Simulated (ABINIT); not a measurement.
## Beyond one shot: CsI (Pm-3m)

How far does self-consistency move the gap of CsI (Pm-3m)?

Method: LDA and many-body steps on it, plane waves, in ABINIT 10.8.3.

Report form: the programs' logs are mostly left out.

## Step 1: Set-up

It takes space group Pm-3m (No. 221, cubic). Conventional cell: a = 4.567 Å, b = 4.567 Å, c = 4.567 Å, α = 90.00°, β = 90.00°, γ = 90.00°. Cs has 8 I at 3.95 Å nearest. I has 8 Cs at 3.95 Å nearest. Farther neighbours and most contacts between anions are not listed.

The cell and positions come from the Crystallography Open Database and are kept as given unless a step says otherwise. Spin-orbit coupling is left out unless a step names it.

## Step 2: Empty states on the mesh, 2×2×2 mesh, 77 bands

This step: ABINIT 10.8.3; DFT, LDA, plane waves, norm-conserving pseudopotentials.

The sums over transitions need many empty states on a uniform mesh; this step solves for them.

Contents of run.abi:

```
acell 3*1.0 Angstrom
rprim 
  4.566700000000 0.000000000000 0.000000000000
  0.000000000000 4.566700000000 0.000000000000
  0.000000000000 0.000000000000 4.566700000000
ntypat 2
znucl 55 53
natom 2
typat 1 2
xred 
  0.000000000000 0.000000000000 0.000000000000
  0.500000000000 0.500000000000 0.500000000000
pp_dirpath "pseudos"
pseudos "Cs.upf, I.upf"
ecut 31
ngkpt 2 2 2
nshiftk 1
shiftk 0 0 0
kptopt 1
chksymbreak 0
iscf -2
irdden 1
istwfk *1
nband 77
nbdbuf 6
tolwfr 1e-09
nstep 60
prtvol 0
indata_prefix "in"
outdata_prefix "out"
tmpdata_prefix "tmp"
```

Launch:

```console
$ OMP_NUM_THREADS=1 mpirun -n 4 abinit run.abi > log
```

The job ended after 25 s (4 MPI ranks of Arm Neoverse N1, shared host; peak memory 0.3 GiB).

Numbers from this step:

- gap: 3.524 eV
- k of the valence top: 0.5, 0.5, 0
- k of the conduction bottom: 0, 0, 0
- least direct gap: 3.612 eV
- k points computed: 4
- lowest point of the top converged band, above the valence top: 35.53 eV

On this mesh the gap is 3.524 eV.

The density comes from a self-consistent run that is not shown.

## Step 3: Screening, 2×2×2 mesh, 71 bands, screening to 106.1 eV

The RPA dielectric matrix is built and inverted for each q.

This step: RPA screening on LDA, plane waves, norm-conserving pseudopotentials.

Edit run.abi of step 2 so:

```diff
@@ -20,10 +20,11 @@
 chksymbreak 0
-iscf -2
-irdden 1
 istwfk *1
-nband 77
-nbdbuf 6
-tolwfr 1e-09
-nstep 60
-prtvol 0
+occopt 1
+irdwfk 1
+optdriver 3
+nband 71
+ecuteps 3.9
+inclvkb 2
+awtr 1
+symchi 1
 indata_prefix "in"
```

It took 8 s on 4 MPI ranks; peak memory 0.6 GiB; 32 s of CPU time.

This step gave:

```
ε∞ with local fields, on this mesh, along the program's q direction : 4.385
the same without local fields                                       : 5.210
plasma frequency                                                    : 15.22 eV
plane waves in the screening matrix                                 : 251
```

Local fields lower ε∞ by 16 %. On a Γ-centred mesh this coarse the value itself is usually too large, while a short band sum pulls it down.

## Step 4: G0W0

The self-energy is evaluated for the states that the input lists, and the levels follow from it, in one-shot runs by the linearised quasiparticle equation.

This step: G0W0 on LDA, plane waves, norm-conserving pseudopotentials.

Edit run.abi of step 3 so:

```diff
@@ -23,8 +23,17 @@
 irdwfk 1
-optdriver 3
+optdriver 4
 nband 71
+gwcalctyp 0
+ecutsigx 31
+symsigma 1
+nkptgw 2
+kptgw 
+  0.5000000000 0.5000000000 0.0000000000
+  0.0000000000 0.0000000000 0.0000000000
+bdgw 
+  6 10
+  6 11
 ecuteps 3.9
-inclvkb 2
-awtr 1
-symchi 1
+irdscr 1
+ppmodel 1
 indata_prefix "in"
```

The job ended after 9.7 s (4 MPI ranks; peak memory 0.6 GiB).

Numbers from this step:

| Item | Value |
| --- | --- |
| G0W0 gap on the points computed | 5.323 eV |
| starting gap on the mesh | 3.524 eV |
| k of the valence top | 0.5, 0.5, 0 |
| k of the conduction bottom | 0, 0, 0 |
| Z at the valence top | 0.799 |
| Z at the conduction bottom | 0.835 |
| least direct G0W0 gap on the computed points | 5.415 eV |

The gap on the mesh goes from 3.52 eV to 5.32 eV, a correction of +1.80 eV.

## Step 5: evGW0, cycle 1

This step: evGW0 on LDA, plane waves, norm-conserving pseudopotentials.

Edit run.abi of step 4 so:

```diff
@@ -25,12 +25,16 @@
 nband 71
-gwcalctyp 0
+gwcalctyp 10
 ecutsigx 31
 symsigma 1
-nkptgw 2
+nkptgw 4
 kptgw 
+  0.0000000000 0.0000000000 0.0000000000
+  0.5000000000 0.0000000000 0.0000000000
   0.5000000000 0.5000000000 0.0000000000
-  0.0000000000 0.0000000000 0.0000000000
+  0.5000000000 0.5000000000 0.5000000000
 bdgw 
-  6 10
-  6 11
+  1 14
+  1 14
+  1 14
+  1 14
 ecuteps 3.9
```

Run time: 34 s. Hardware: 4 MPI ranks; peak memory 0.96 GiB.

This step gave:

```
quasiparticle gap on the mesh                         : 5.72 eV
gap of the density functional on the mesh             : 3.524 eV
k of the valence top                                  : 0.5, 0.5, 0
k of the conduction bottom                            : 0, 0, 0
Z at the valence top                                  : 0.799
Z at the conduction bottom                            : 0.835
least direct quasiparticle gap on the computed points : 5.813 eV
```

Against G0W0 in ABINIT (2×2×2 mesh, 71 bands, screening to 106.1 eV, Godby-Needs plasmon pole), the gap moves by +0.397 eV. This first cycle still uses the starting levels; it takes the full correction, at all points of the mesh, and its linearised value is 5.323 eV.

## Step 6: evGW0, cycle 2

The corrected levels of the last cycle go back in.

Edit run.abi of step 5 so:

```diff
@@ -42,2 +42,3 @@
 ppmodel 1
+irdqps 1
 indata_prefix "in"
```

Elapsed: 34 s, on 4 MPI ranks; peak memory 0.96 GiB.

Numbers from this step:

| Quantity | Value |
| --- | --- |
| quasiparticle gap on the mesh | 5.61 eV |
| gap of the density functional on the mesh | 3.524 eV |
| k of the valence top | 0.5, 0.5, 0 |
| k of the conduction bottom | 0, 0, 0 |
| least direct quasiparticle gap on the computed points | 5.701 eV |

Against the cycle before, the gap moves by −0.110 eV.

## Step 7: evGW0, cycle 3

run.abi is that of step 6.

Wall time 34 s (4 MPI ranks); peak memory 0.96 GiB.

Numbers from this step:

```
quasiparticle gap on the mesh                         : 5.612 eV
gap of the density functional on the mesh             : 3.524 eV
k of the valence top                                  : 0.5, 0.5, 0
k of the conduction bottom                            : 0, 0, 0
least direct quasiparticle gap on the computed points : 5.704 eV
```

Against the cycle before, the gap moves by +0.002 eV.

## Step 8: Screening, 2×2×2 mesh, 71 bands, screening to 106.1 eV

This step: RPA screening on LDA, plane waves, norm-conserving pseudopotentials.

Edit run.abi of step 7 so:

```diff
@@ -23,22 +23,13 @@
 irdwfk 1
-optdriver 4
+optdriver 3
 nband 71
+ecuteps 3.9
+inclvkb 2
+awtr 1
+symchi 1
 gwcalctyp 10
-ecutsigx 31
-symsigma 1
-nkptgw 4
-kptgw 
-  0.0000000000 0.0000000000 0.0000000000
-  0.5000000000 0.0000000000 0.0000000000
-  0.5000000000 0.5000000000 0.0000000000
-  0.5000000000 0.5000000000 0.5000000000
-bdgw 
-  1 14
-  1 14
-  1 14
-  1 14
-ecuteps 3.9
-irdscr 1
-ppmodel 1
-irdqps 1
+mbpt_sciss 2.092 eV
+nqptdm 1
+qptdm 
+  0 0 0
 indata_prefix "in"
```

Wall time 6.2 s (4 MPI ranks); peak memory 0.6 GiB.

This step gave:

```yaml
eps_infinity_with_local_fields_on_this_mesh_along_the_program_s_q_direction: 3.544
the_same_without_local_fields: 4.098
plasma_frequency: 15.22 eV
plane_waves_in_the_screening_matrix: 251
```

This screening uses the functional's bands under a rigid shift, the mean opening of the cycle before.

## Step 9: Screening, 2×2×2 mesh, 71 bands, screening to 106.1 eV

This step: RPA screening on LDA from quasiparticle energies, plane waves, norm-conserving pseudopotentials.

Edit run.abi of step 8 so:

```diff
@@ -29,7 +29,9 @@
 symchi 1
+irdqps 1
 gwcalctyp 10
-mbpt_sciss 2.092 eV
-nqptdm 1
+nqptdm 3
 qptdm 
-  0 0 0
+  0.5000000000 0.0000000000 0.0000000000
+  0.5000000000 0.5000000000 0.0000000000
+  0.5000000000 0.5000000000 0.5000000000
 indata_prefix "in"
```

Contents of mrgscr.stdin:

```
2
merged
q0_SCR
out_SCR
1
```

Launch:

```console
$ OMP_NUM_THREADS=1 mpirun -n 4 abinit run.abi > log; mrgscr < mrgscr.stdin
```

The job ended after 5.6 s (4 MPI ranks; peak memory 0.19 GiB; 22 s of CPU time).

Numbers from this step:

```
plasma frequency                    : 15.22 eV
plane waves in the screening matrix : 251
```

This screening reads the quasiparticle levels of the cycle before.

## Step 10: evGW, cycle 1

This step: evGW on LDA, plane waves, norm-conserving pseudopotentials.

Edit run.abi of step 9 so:

```diff
@@ -23,12 +23,10 @@
 irdwfk 1
-optdriver 3
+optdriver 4
 nband 71
-ecuteps 3.9
-inclvkb 2
-awtr 1
-symchi 1
-irdqps 1
 gwcalctyp 10
-nqptdm 3
-qptdm 
+ecutsigx 31
+symsigma 1
+nkptgw 4
+kptgw 
+  0.0000000000 0.0000000000 0.0000000000
   0.5000000000 0.0000000000 0.0000000000
@@ -36,2 +34,11 @@
   0.5000000000 0.5000000000 0.5000000000
+bdgw 
+  1 14
+  1 14
+  1 14
+  1 14
+ecuteps 3.9
+irdscr 1
+ppmodel 1
+irdqps 1
 indata_prefix "in"
```

Launch:

```console
$ OMP_NUM_THREADS=1 mpirun -n 4 abinit run.abi > log
```

It took 34 s on 4 MPI ranks; peak memory 0.96 GiB; 2.3 min of CPU time.

Numbers from this step:

- quasiparticle gap on the mesh: 6.011 eV
- gap of the density functional on the mesh: 3.524 eV
- k of the valence top: 0.5, 0.5, 0
- k of the conduction bottom: 0, 0, 0
- least direct quasiparticle gap on the computed points: 6.101 eV

Against G0W0 in ABINIT (2×2×2 mesh, 71 bands, screening to 106.1 eV, Godby-Needs plasmon pole), the gap moves by +0.688 eV.

## Step 11: Screening, 2×2×2 mesh, 71 bands, screening to 106.1 eV

This step: RPA screening on LDA, plane waves, norm-conserving pseudopotentials.

Edit run.abi of step 10 so:

```diff
@@ -23,22 +23,13 @@
 irdwfk 1
-optdriver 4
+optdriver 3
 nband 71
+ecuteps 3.9
+inclvkb 2
+awtr 1
+symchi 1
 gwcalctyp 10
-ecutsigx 31
-symsigma 1
-nkptgw 4
-kptgw 
-  0.0000000000 0.0000000000 0.0000000000
-  0.5000000000 0.0000000000 0.0000000000
-  0.5000000000 0.5000000000 0.0000000000
-  0.5000000000 0.5000000000 0.5000000000
-bdgw 
-  1 14
-  1 14
-  1 14
-  1 14
-ecuteps 3.9
-irdscr 1
-ppmodel 1
-irdqps 1
+mbpt_sciss 2.509 eV
+nqptdm 1
+qptdm 
+  0 0 0
 indata_prefix "in"
```

It took 6.2 s on 4 MPI ranks; peak memory 0.6 GiB.

This step gave:

```yaml
eps_infinity_with_local_fields_on_this_mesh_along_the_program_s_q_direction: 3.430
the_same_without_local_fields: 3.948
plasma_frequency: 15.22 eV
plane_waves_in_the_screening_matrix: 251
```

This screening uses the functional's bands under a rigid shift, the mean opening of the cycle before.

## Step 12: Screening, 2×2×2 mesh, 71 bands, screening to 106.1 eV

This step: RPA screening on LDA from quasiparticle energies, plane waves, norm-conserving pseudopotentials.

Edit run.abi of step 11 so:

```diff
@@ -29,7 +29,9 @@
 symchi 1
+irdqps 1
 gwcalctyp 10
-mbpt_sciss 2.509 eV
-nqptdm 1
+nqptdm 3
 qptdm 
-  0 0 0
+  0.5000000000 0.0000000000 0.0000000000
+  0.5000000000 0.5000000000 0.0000000000
+  0.5000000000 0.5000000000 0.5000000000
 indata_prefix "in"
```

mrgscr.stdin is that of step 9.

Launch:

```console
$ OMP_NUM_THREADS=1 mpirun -n 4 abinit run.abi > log; mrgscr < mrgscr.stdin
```

It took 5.6 s on 4 MPI ranks; peak memory 0.19 GiB; 22 s of CPU time.

This step gave:

```
plasma frequency                    : 15.22 eV
plane waves in the screening matrix : 251
```

This screening reads the quasiparticle levels of the cycle before.

## Step 13: evGW, cycle 2

This step: evGW on LDA, plane waves, norm-conserving pseudopotentials.

Edit run.abi of step 12 so:

```diff
@@ -23,12 +23,10 @@
 irdwfk 1
-optdriver 3
+optdriver 4
 nband 71
-ecuteps 3.9
-inclvkb 2
-awtr 1
-symchi 1
-irdqps 1
 gwcalctyp 10
-nqptdm 3
-qptdm 
+ecutsigx 31
+symsigma 1
+nkptgw 4
+kptgw 
+  0.0000000000 0.0000000000 0.0000000000
   0.5000000000 0.0000000000 0.0000000000
@@ -36,2 +34,11 @@
   0.5000000000 0.5000000000 0.5000000000
+bdgw 
+  1 14
+  1 14
+  1 14
+  1 14
+ecuteps 3.9
+irdscr 1
+ppmodel 1
+irdqps 1
 indata_prefix "in"
```

Launch:

```console
$ OMP_NUM_THREADS=1 mpirun -n 4 abinit run.abi > log
```

Wall time 34 s (4 MPI ranks); peak memory 0.96 GiB.

Numbers from this step:

| Property | Result |
| --- | --- |
| quasiparticle gap on the mesh | 6.07 eV |
| gap of the density functional on the mesh | 3.524 eV |
| k of the valence top | 0.5, 0.5, 0 |
| k of the conduction bottom | 0, 0, 0 |
| least direct quasiparticle gap on the computed points | 6.16 eV |

Against the cycle before, the gap moves by +0.059 eV.

## Step 14: Screening, 2×2×2 mesh, 71 bands, screening to 106.1 eV

This step: RPA screening on LDA, plane waves, norm-conserving pseudopotentials.

Edit run.abi of step 13 so:

```diff
@@ -23,22 +23,13 @@
 irdwfk 1
-optdriver 4
+optdriver 3
 nband 71
+ecuteps 3.9
+inclvkb 2
+awtr 1
+symchi 1
 gwcalctyp 10
-ecutsigx 31
-symsigma 1
-nkptgw 4
-kptgw 
-  0.0000000000 0.0000000000 0.0000000000
-  0.5000000000 0.0000000000 0.0000000000
-  0.5000000000 0.5000000000 0.0000000000
-  0.5000000000 0.5000000000 0.5000000000
-bdgw 
-  1 14
-  1 14
-  1 14
-  1 14
-ecuteps 3.9
-irdscr 1
-ppmodel 1
-irdqps 1
+mbpt_sciss 2.568 eV
+nqptdm 1
+qptdm 
+  0 0 0
 indata_prefix "in"
```

Run time: 6.3 s. Hardware: 4 MPI ranks; peak memory 0.6 GiB.

This step gave:

```
ε∞ with local fields, on this mesh, along the program's q direction : 3.414
the same without local fields                                       : 3.928
plasma frequency                                                    : 15.22 eV
plane waves in the screening matrix                                 : 251
```

This screening uses the functional's bands under a rigid shift, the mean opening of the cycle before.

## Step 15: Screening, 2×2×2 mesh, 71 bands, screening to 106.1 eV

This step: RPA screening on LDA from quasiparticle energies, plane waves, norm-conserving pseudopotentials.

Edit run.abi of step 14 so:

```diff
@@ -29,7 +29,9 @@
 symchi 1
+irdqps 1
 gwcalctyp 10
-mbpt_sciss 2.568 eV
-nqptdm 1
+nqptdm 3
 qptdm 
-  0 0 0
+  0.5000000000 0.0000000000 0.0000000000
+  0.5000000000 0.5000000000 0.0000000000
+  0.5000000000 0.5000000000 0.5000000000
 indata_prefix "in"
```

mrgscr.stdin is that of step 12.

Launch:

```console
$ OMP_NUM_THREADS=1 mpirun -n 4 abinit run.abi > log; mrgscr < mrgscr.stdin
```

Elapsed: 5.6 s, on 4 MPI ranks; peak memory 0.19 GiB; 22 s of CPU time.

Numbers from this step:

| Item | Value |
| --- | --- |
| plasma frequency | 15.22 eV |
| plane waves in the screening matrix | 251 |

This screening reads the quasiparticle levels of the cycle before.

## Step 16: evGW, cycle 3

This step: evGW on LDA, plane waves, norm-conserving pseudopotentials.

Edit run.abi of step 15 so:

```diff
@@ -23,12 +23,10 @@
 irdwfk 1
-optdriver 3
+optdriver 4
 nband 71
-ecuteps 3.9
-inclvkb 2
-awtr 1
-symchi 1
-irdqps 1
 gwcalctyp 10
-nqptdm 3
-qptdm 
+ecutsigx 31
+symsigma 1
+nkptgw 4
+kptgw 
+  0.0000000000 0.0000000000 0.0000000000
   0.5000000000 0.0000000000 0.0000000000
@@ -36,2 +34,11 @@
   0.5000000000 0.5000000000 0.5000000000
+bdgw 
+  1 14
+  1 14
+  1 14
+  1 14
+ecuteps 3.9
+irdscr 1
+ppmodel 1
+irdqps 1
 indata_prefix "in"
```

Launch:

```console
$ OMP_NUM_THREADS=1 mpirun -n 4 abinit run.abi > log
```

Elapsed: 34 s, on 4 MPI ranks; peak memory 0.96 GiB; 2.3 min of CPU time.

This step gave:

| Property | Result |
| --- | --- |
| quasiparticle gap on the mesh | 6.076 eV |
| gap of the density functional on the mesh | 3.524 eV |
| k of the valence top | 0.5, 0.5, 0 |
| k of the conduction bottom | 0, 0, 0 |
| least direct quasiparticle gap on the computed points | 6.166 eV |

Against the cycle before, the gap moves by +0.006 eV.

## Step 17: Side by side

Times are wall times on 4 MPI ranks of Arm Neoverse N1, shared host, good to a factor of about two. A run's time includes the screening step that it read.

| run | mesh | bands | screening cutoff (eV) | DFT gap (eV) | gap on the mesh (eV) | direct (eV) | ε∞ used | time |
| --- | --- | --- | --- | --- | --- | --- | --- | --- |
| G0W0 | 2×2×2 | 71 | 106.1 | 3.524 | 5.323 | 5.415 | 4.38 | 18 s |
| evGW0, cycle 1 | 2×2×2 | 71 | 106.1 | 3.524 | 5.720 | 5.813 | 4.38 | 42 s |
| evGW0, cycle 2 | 2×2×2 | 71 | 106.1 | 3.524 | 5.610 | 5.701 | 4.38 | 42 s |
| evGW0, cycle 3 | 2×2×2 | 71 | 106.1 | 3.524 | 5.612 | 5.704 | 4.38 | 42 s |
| evGW, cycle 1 | 2×2×2 | 71 | 106.1 | 3.524 | 6.011 | 6.101 | 3.54 | 46 s |
| evGW, cycle 2 | 2×2×2 | 71 | 106.1 | 3.524 | 6.070 | 6.160 | 3.43 | 46 s |
| evGW, cycle 3 | 2×2×2 | 71 | 106.1 | 3.524 | 6.076 | 6.166 | 3.41 | 46 s |

## Step 18: Results

```
G0W0           : 5.323 eV
evGW0, cycle 1 : 5.720 eV
evGW0, cycle 2 : 5.610 eV
evGW0, cycle 3 : 5.612 eV
evGW, cycle 1  : 6.011 eV
evGW, cycle 2  : 6.070 eV
evGW, cycle 3  : 6.076 eV
known limits   : not at the basis limit; no spin-orbit coupling; coarse k mesh
```

In words: Only the bands that the input lists are updated; the others, empty or deep, keep the functional's energies or take a rigid shift. The evGW loop starts from the last levels of evGW0, so its cycles and time come on top of those. evGW0 ends at 5.61 eV, +0.29 eV from G0W0, after 3 cycles that took 1.7 min beside the first screening; the last moved the gap by 0.002 eV. evGW ends at 6.08 eV, +0.75 eV from G0W0, after 3 cycles that took 2.3 min beside the first screening; the last moved the gap by 0.006 eV. The first cycle of evGW0 takes the full correction, without the factor Z, so it overshoots the one-shot value. Bands and cutoff are finite, so the gap is not at the basis limit. The miss can reach some tenths of an eV and take either sign; the mesh is an error of its own. The 2×2×2 mesh is coarse for this cell, which bears on the long-range parts of exchange and screening. In the updated screening the q = 0 part is built from Kohn-Sham bands under a rigid shift, the other q from the quasiparticle levels. The many-body steps are scalar-relativistic: spin-orbit coupling is not in them.

[Paths, hosts, dates, memory and timing lines, banners, echoed tables and standing remarks are left out of the program output.]

[Logs are printed without paths, hosts, clocks, repeated set-up lines and the standing remarks that a program may print on its own settings, such as how far it seeks lower states.]

[Runs of the session that timed out or met a known fault of the program may be left out.]

[Hosts, paths, dates, database ids (printed as entryN), source tags and the programs' standing remarks are cut or masked in the printed files.]

[G0W0 gaps are taken among the corrected bands and points alone; a level outside them can change the order at an edge.]

[Where the unnamed code stands beside ABINIT at settings called matched, ABINIT's density can come from a denser mesh and the files from another edition; pairs whose starting gaps differed by over 0.03 eV were left out, so agreement reads better than it is.]
